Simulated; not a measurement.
# The substitutional impurity Cs_Na in Na2MoO4 (Fd-3m) at charge −1, part 2 of 3

Aim: the structure, spin and electronic states of Cs_Na in Na2MoO4 (Fd-3m) with charge −1. The model is a cell of 56 host atoms with 1 Na taken out and 1 Cs put in.

Plane-wave PAW DFT, PBEsol; relaxation and single points of a defect supercell at fixed charge in a uniform background.

So far: Set-up; Geometry, PBEsol; Geometry.

**4. Levels and charges at this geometry**

Level of this step: plane-wave PAW DFT, PBEsol; single point of a charged defect supercell on the structure relaxed with PBEsol.

Defect states can disperse in a cell of this size, so the energy is taken again at a 2×2×2 shifted mesh, on the relaxed structure. This run also reports how far each state near the gap is spread, and the spin density at the nuclei.

The sampling is now a 2×2×2 shifted mesh.

qm1_M1.point/input.yaml

```yaml
crystal:
  checkpoint: "../qm1_M1.relax_smeared.run"
  host: checkpoint
total_charge: -1
basis:
  ecutwfc: 420
  xc_grid: 2
hamiltonian:
  xc: pbesol
kpoints:
  mp_grid: { grid: [2, 2, 2], shift: [0.5, 0.5, 0.5] }
magnetization:
  spin_polarized: true
  initial_magnetization: 1
  spin_locking: { lock_magnetization: hard }
scf:
  occupations: { method: fermi_dirac, width: 0.01 }
  max_iter: 100
output:
  forces: true
  eigenvalues: true
  charged_corrections:
    epsilon: 2.94
    static_epsilon: 6.43
    defect_position: [0.375, 0.625, 0.875]
  eigenstates: { localisation: true }
  populations: true
  efg: {}
  band_densities: [{ bands: [v1, v1] }, { bands: [c1, c1] }]
  write_density: true
  write_potential: true
  volumetric_format: npy
checkpoint:
  read: "../qm1_M1.relax_smeared.run"
  write: "../qm1_M1.point.run"
  compress: false
  write_wavefunctions: false
  write_every: 100000
```

Started as:

```bash
$ dft run input.yaml --threads 4 --pin off --max-ram 7536MiB --backend cpu --events-out ev --progress --plain --runs-dir out
```

Numbers of over 12 decimals in the logs are rounded to 6 here.

The program printed:

```text
[...]
crystal.checkpoint: the structure is that of <dir>, a `relax` run, at its step 7: its result, under pbesol at a charge of -1 e; 56 atoms read, 0 with a starting moment; crystal.structure_sha256 for this input is
Mo, Cs: output.efg is read without spin–orbit coupling, which moves field gradients at and beside such atoms by some per cent and up to a factor of two; PAW files take it under magnetization.noncollinear and magnetization.spin_orbit
[...]
Crystal: 56 atoms, lattice volume = 750.032 Å³
Basis set: ecut = 420 eV, 14771 PW (Γ), exchange–correlation on 128×128×128 points (8 copies of the dense FFT grid, shifted against one another)
Bands: 281, of which v1, the nominal top of the filled ones, is band 225 counted from 1 (224 counted from 0)
Symmetry: 1 space group operations
[...]
k-points: 4 of 8 (time reversal used)
[...]
Stability of the state it starts from, as read at its close in the collinear treatment: not read negative (Ritz values of 1 − χ₀K, real part plus size of imaginary part, from 1.1 to 1.1, by its mixing steps under no symmetry); [...]
[...]
SCF iter  14: F=-84874.959314 eV  HF=-84874.959314 eV  |F-HF|=1.18e-9  |Δ(HF+E_count)|=  3.06e-10  Δρ=3.94e-7 (↑3.94e-7 ↓1.70e-7)  dr2=2.38e-9  dr2_m=2.82e-10  M=1.000 μB ∫|m|=1.053 μB  ethr=1.85e-12  ⟨swp⟩=5.0  Hψ=8740  notcnv=0
SCF 1 converged in 14 iterations: F = -84874.959314 eV  dr2 = 2.38e-9
[...]
SCF converged after 14 iterations
[...]
Magnetization: 1.0000 μB (225.0000 up, 224.0000 down)
Absolute magnetization: 1.0587 μB (∫|ρ↑−ρ↓|, with the PAW one-centre terms)
[...]
Per-site moments (μB) at R_I (Å): [(0.00109956, 0.983345), (0.000368825, 0.942321), (0.00110095, 0.983408), [... 53 left out ...]
Free energy (F): -84874.959314 eV
[...]
Internal energy: -84874.954564 eV  (E = F + TS)
E sigma→0 (E₀):  -84874.956939 eV
Entropy (-TS):   -0.004749 eV (-0.085 meV/atom)
Fermi energy:    9.026148 (↑ 9.026196, ↓ 6.954532) eV
[...]
--- Forces (eV/Å), atoms counted from 1 ---
  atom   1  Na    -0.00132374    -0.00010594     0.00070431
  atom   2  Na    -0.00079978     0.00386849    -0.00082548
  [... 1 atom left out ...]
  atom   4  Na     0.00036318    -0.00321359     0.00080067
  [... 2 atoms left out ...]
  atom   7  Na     0.00131831     0.00405703    -0.00105067
  [... 6 atoms left out ...]
  atom  14  Cs    -0.00015119     0.00245804     0.00129392
  [... 10 atoms left out ...]
  atom  25  O     -0.00253951     0.00653823    -0.00230573
  [... 4 atoms left out ...]
  atom  30  O     -0.00306583     0.00398394     0.00555978
  [... 3 atoms left out ...]
  atom  34  O      0.00614249     0.00356433    -0.00224973
  [... 9 atoms left out ...]
  atom  44  O     -0.00561897    -0.00391912     0.00297285
  [... 5 atoms left out ...]
  atom  50  O      0.00347600    -0.00662130     0.00382433
  [... 3 atoms left out ...]
  atom  54  O      0.00282158    -0.00413231    -0.00533582
  [... 2 atoms left out ...]
  max |Σ_I F_I| component: 4.16e-5 eV/Å
--- PAW observables at the nuclei: V_zz in 10²¹ V/m², potentials from the cell's mean, atoms counted from 1 ---
  [... 2 lines on atoms farther from the defect left out ...]
  atom   2  Na V_zz =    +1.312901   η = 0.4823   by run symmetry: allowed
            electrostatic potential = -979.418648 V   contact ρ = 5876.262405 e/Å³   contact ρ_s (e/Å³): all electrons +0.023084, valence +0.022419
  [... 2 lines on atoms farther from the defect left out ...]
  atom   4  Na V_zz =    +1.312051   η = 0.4806   by run symmetry: allowed
[...]
atom   7  Na V_zz =    +1.306838   η = 0.5103   by run symmetry: allowed
[...]
atom  14  Cs V_zz =   +11.977598   η = 0.0291   by run symmetry: allowed
[...]
atom  25  O  V_zz =    +2.250368   η = 0.0517   by run symmetry: allowed
[...]
atom  30  O  V_zz =    +2.254299   η = 0.0440   by run symmetry: allowed
[...]
atom  34  O  V_zz =    +2.253399   η = 0.0455   by run symmetry: allowed
[...]
atom  44  O  V_zz =    +2.251889   η = 0.0472   by run symmetry: allowed
[...]
atom  50  O  V_zz =    +2.248847   η = 0.0553   by run symmetry: allowed
[...]
atom  54  O  V_zz =    +2.251548   η = 0.0479   by run symmetry: allowed
[...]
--- Charged-cell corrections in eV (Makov–Payne, q = -1.000 e, ε = 2.940 of the electrons, 6.430 with the ions) ---
[...]
E_corr1          = +0.764750  (monopole, q²α_M/2εL)
  F Makov-Payne    = n/a  (the rows are of the electrons' constant alone; dft place-levels tells what screens the charge)
[...]
--- Band table (eV; the first three rows and the last of 8) ---
[...]
[... further k-points left out ...]
--- Löwdin populations: 56 sites ---
  site symbol       q [e]    m [muB]
     0     Na      8.2610     0.0064
     1     Na      8.2791     0.0012
  [... 1 atom left out ...]
     3     Na      8.2791     0.0012
  [... 2 atoms left out ...]
     6     Na      8.2791     0.0012
  [... 6 atoms left out ...]
    13     Cs      8.0438     0.0035
  [... 10 atoms left out ...]
    24      O      6.7130     0.0109
  [... 4 atoms left out ...]
    29      O      6.7105     0.0101
  [... 3 atoms left out ...]
    33      O      6.7105     0.0101
  [... 9 atoms left out ...]
    43      O      6.7104     0.0100
  [... 5 atoms left out ...]
    49      O      6.7129     0.0109
  [... 3 atoms left out ...]
    53      O      6.7104     0.0100
  [... 2 atoms left out ...]
  spilling = 0.004927 (of n_electrons = 449.000000)
--- Band densities, each state counted as filled ---
  window                                       electrons  max residual (eV)  cut levels
  bands: [v1, v1]                    1.000000 + 1.000000             5.3e-5           1
  bands: [c1, c1]                    1.000000 + 1.000000             5.1e-5           1
```

Run time: 5.2 min. Hardware: 4 threads of Arm Neoverse N1, shared host; peak memory 4.3 GiB; 20 min of CPU time.

Under PBEsol at a 2×2×2 shifted mesh the largest force component on this structure is 0.04 eV/Å.

States next to the filling edge at the first k-point, on the run's own zero (eigenstates.tsv). The participation number counts the atoms that a state is spread over, of 56; bands count from 0.

| spin | band | energy (eV) | occupation | participation | largest share on | share |
| --- | --- | --- | --- | --- | --- | --- |
| down | 218 | 4.570 | 1.00 | 17.9 | O45 | 0.10 |
| down | 219 | 4.589 | 1.00 | 21.6 | O34 | 0.07 |
| down | 220 | 4.599 | 1.00 | 20.4 | O25 | 0.10 |
| down | 221 | 4.648 | 1.00 | 23.0 | O30 | 0.07 |
| down | 222 | 4.722 | 1.00 | 12.2 | O25 | 0.16 |
| down | 223 | 4.801 | 1.00 | 18.5 | O30 | 0.09 |
| down | 224 | 9.103 | 0.00 | 20.7 | Mo23 | 0.11 |
| down | 225 | 9.123 | 0.00 | 8.2 | Mo23 | 0.23 |
| down | 226 | 9.155 | 0.00 | 16.0 | Mo23 | 0.15 |
| down | 227 | 9.174 | 0.00 | 19.7 | Mo19 | 0.11 |
| down | 228 | 9.181 | 0.00 | 21.1 | Mo23 | 0.10 |
| up | 219 | 4.572 | 1.00 | 22.1 | O36 | 0.06 |
| up | 220 | 4.586 | 1.00 | 20.0 | O25 | 0.10 |
| up | 221 | 4.632 | 1.00 | 23.3 | O30 | 0.06 |
| up | 222 | 4.699 | 1.00 | 12.9 | O25 | 0.16 |
| up | 223 | 4.781 | 1.00 | 18.9 | O30 | 0.09 |
| up | 224 | 8.979 | 0.99 | 20.8 | Mo21 | 0.10 |
| up | 225 | 9.066 | 0.02 | 11.1 | Mo23 | 0.19 |
| up | 226 | 9.072 | 0.01 | 19.0 | Mo19 | 0.12 |
| up | 227 | 9.086 | 0.00 | 17.6 | Mo23 | 0.13 |
| up | 228 | 9.119 | 0.00 | 19.0 | Mo19 | 0.12 |
| up | 229 | 9.145 | 0.00 | 15.1 | Mo20 | 0.12 |

Valence electrons by atom (Löwdin), nearest atoms first, with the excess over far atoms of the same element, which can also hold differences between inequivalent host sites (the log counts sites from 0):

| atom | distance from the centre (Å) | electrons | excess |
| --- | --- | --- | --- |
| Cs14 | 0.00 | 8.044 | - |
| O54 | 2.75 | 6.710 | -0.010 |
| O44 | 2.75 | 6.710 | -0.010 |
| O30 | 2.75 | 6.711 | -0.010 |
| O34 | 2.75 | 6.711 | -0.010 |
| O50 | 2.75 | 6.713 | -0.008 |
| O25 | 2.76 | 6.713 | -0.007 |
| Na4 | 3.27 | 8.279 | 0.016 |

The largest moments in the atoms' spheres: Mo21 0.06, Mo19 0.06, Mo20 0.05, Mo18 0.05, Mo24 0.05, Mo22 0.05 μB.

Isotropic hyperfine couplings from the contact spin densities (Fermi contact term with core polarisation, no dipolar part), the largest:

| atom | isotope | distance from the centre (Å) | contact spin density (e/Å³) | A (MHz) |
| --- | --- | --- | --- | --- |
| Cs14 | 133Cs | 0.00 | 0.734 | 64.2 |
| Na3 | 23Na | 5.54 | 0.0635 | 11.1 |
| Na1 | 23Na | 5.54 | 0.0635 | 11.1 |
| Na11 | 23Na | 5.54 | 0.0618 | 10.8 |
| Na5 | 23Na | 5.54 | 0.0618 | 10.8 |
| Na8 | 23Na | 5.53 | 0.0616 | 10.8 |
| Na12 | 23Na | 5.53 | 0.0616 | 10.8 |
| Mo21 | 95Mo | 3.89 | -0.155 | 6.7 |
| Mo19 | 95Mo | 3.89 | -0.154 | 6.7 |
| Mo20 | 95Mo | 3.89 | -0.146 | 6.3 |

Spin density in the ac plane at fractional y = 0.625, through the centre, with atoms of Na and Cs and O within 0.45 Å of it.

Ten even steps from '_' (-0.10 × 1e-2 e/Å³) to '@' (1.86 × 1e-2 e/Å³), each cell a mean:
```
..__________________________________..__________::
____::::____________________....__----..__________
--####**..__________________..--**%%##..__________
==%%::::..__________________..--**....__________..
....____________________________..____..________..
____________________________________..::..________
____________________________________..::..________
________________......______________________....__
________________..==--__________________..--====..
__________________**++________________..--==......
______________..++@@..________________......______
______________..--==..__....__________....________
____....________..____..::::____......____________
____..==::______________..____::==::..____________
______==::____________________::--..______________
__..====____________________..++::________________
....::..__......____________..::..________________
....______..::..__..::..__________________________
____________..____####..______________________....
________________..**--______________________..::..
________________==%%::________________..::--====..
________________..::..__________________::==..____
..______________________________________________..
..____________________________________________..::
```
Columns run along a (9.1 Å), rows up along c (9.1 Å). Atoms in or near the plane, at fractional coordinates: Na at (0.12, 0.62), Na at (0.63, 0.13), Cs at (0.37, 0.87), Na at (0.87, 0.37), O at (0.38, 0.57), O at (0.88, 0.12), O at (0.07, 0.88), O at (0.62, 0.38), O at (0.13, 0.37), O at (0.68, 0.87), O at (0.37, 0.18), O at (0.87, 0.63).

Valence density in the ac plane at fractional y = 0.625, through the centre, with atoms of Na and Cs and O within 0.45 Å of it. It is the smooth field of the valence electrons, not physical close to the nuclei.

Values in e/Å³, 13 rows by 16 columns, each cell a mean:
```
 1  2  1  0  0  1  1  1  0  0  1  1  0  0  0  0
 3  6  2  0  1  1  0  1  0  1  5  5  1  0  0  0
 1  1  0  0  0  1  1  1  0  0  1  1  0  0  0  0
 0  0  0  0  0  0  0  0  0  0  0  0  0  1  1  0
 0  7 10  1  0  1  2  0  0  0  0  0  1  4  4  1
 0  4  5  0  0  4  5  1  0  0  0  0  0  2  2  0
 0  0  0  0  0  1  1  1  0  0  0  0  0  0  0  0
 0  2  3  1  0  0  0  0  0  3  4  1  0  5  8  1
 0  3  4  1  0  0  0  0  0  2  3  1  0  5  8  1
 0  0  0  0  0  1  1  0  0  0  0  0  0  0  0  0
 0  0  0  0  1  4  5  1  0  3  5  1  0  1  2  1
 0  0  0  0  0  1  2  0  0  6 11  1  0  3  5  1
 0  0  0  0  0  0  0  0  0  0  0  0  0  0  1  0
```
Columns run along a (9.1 Å), rows up along c (9.1 Å). Atoms in or near the plane, at fractional coordinates: Na at (0.12, 0.62), Na at (0.63, 0.13), Cs at (0.37, 0.87), Na at (0.87, 0.37), O at (0.38, 0.57), O at (0.88, 0.12), O at (0.07, 0.88), O at (0.62, 0.38), O at (0.13, 0.37), O at (0.68, 0.87), O at (0.37, 0.18), O at (0.87, 0.63).

Electrostatic potential energy in the ac plane at fractional y = 0.625, through the centre, with atoms of Na and Cs and O within 0.45 Å of it. With pseudopotentials it is smooth inside the atoms' cores, unlike the true potential.

Values in eV, 13 rows by 16 columns, each cell a mean:
```
 -4  -9   7   9  -2 -15 -16  -8   6   9  -1  -1  10  10   7   4
-22 -39  -6   7 -10 -15 -14 -16   4   4 -33 -34   3   9   9   9
  5  -3   7   8  -2 -14 -15  -7   7   9  -3  -7   3   6   9  11
  9   4   2   6   7   5   5   8  10  10   8   4   2   2   5  11
  4 -31 -36  -1   8  -1  -8   8  10  10   9   8   5 -27 -32   4
  6 -17 -20   3   8 -25 -38  -4   6   8  10  11  10  -8 -11   8
  9   8   8  10  11   4  -3   2   1   5   8  11  10   7   6   8
  8 -14 -22   5  10  10   9   6   5 -21 -27   3   5 -22 -31   0
  9 -18 -28   0   5   8  10  10   9 -13 -20   5   5 -21 -30   0
 11  10   6   3   1  -2  -2  10  10   8   7   9   9   7   6   9
 11  10   9   6   3 -30 -36   1   7 -13 -24   0   9  -5 -14   6
  8   9  10  10  10  -2  -6   8   5 -26 -38  -5   8 -19 -35  -3
  3   7  10  10   9   6   5   7   7   4   2   8  11   8   2   2
```
Columns run along a (9.1 Å; values clipped at the 3rd and 97th percentile), rows up along c (9.1 Å). Atoms in or near the plane, at fractional coordinates: Na at (0.12, 0.62), Na at (0.63, 0.13), Cs at (0.37, 0.87), Na at (0.87, 0.37), O at (0.38, 0.57), O at (0.88, 0.12), O at (0.07, 0.88), O at (0.62, 0.38), O at (0.13, 0.37), O at (0.68, 0.87), O at (0.37, 0.18), O at (0.87, 0.63).

(Part 2 of 3 ends here.)

[Logs are printed without paths, hosts, clocks, repeated set-up lines and the standing remarks that a program may print on its own settings, such as how far it seeks lower states.]

[Hosts, paths, dates, database ids (printed as entryN), source tags and the programs' standing remarks are cut or masked in the printed files.]

[A defect's name tells the site on which it was built; relaxed atoms can leave that site.]

[For some hosts the program warned that the k-mesh of the response run may be too coarse for force constants and the static dielectric constant; such warnings are not shown here.]
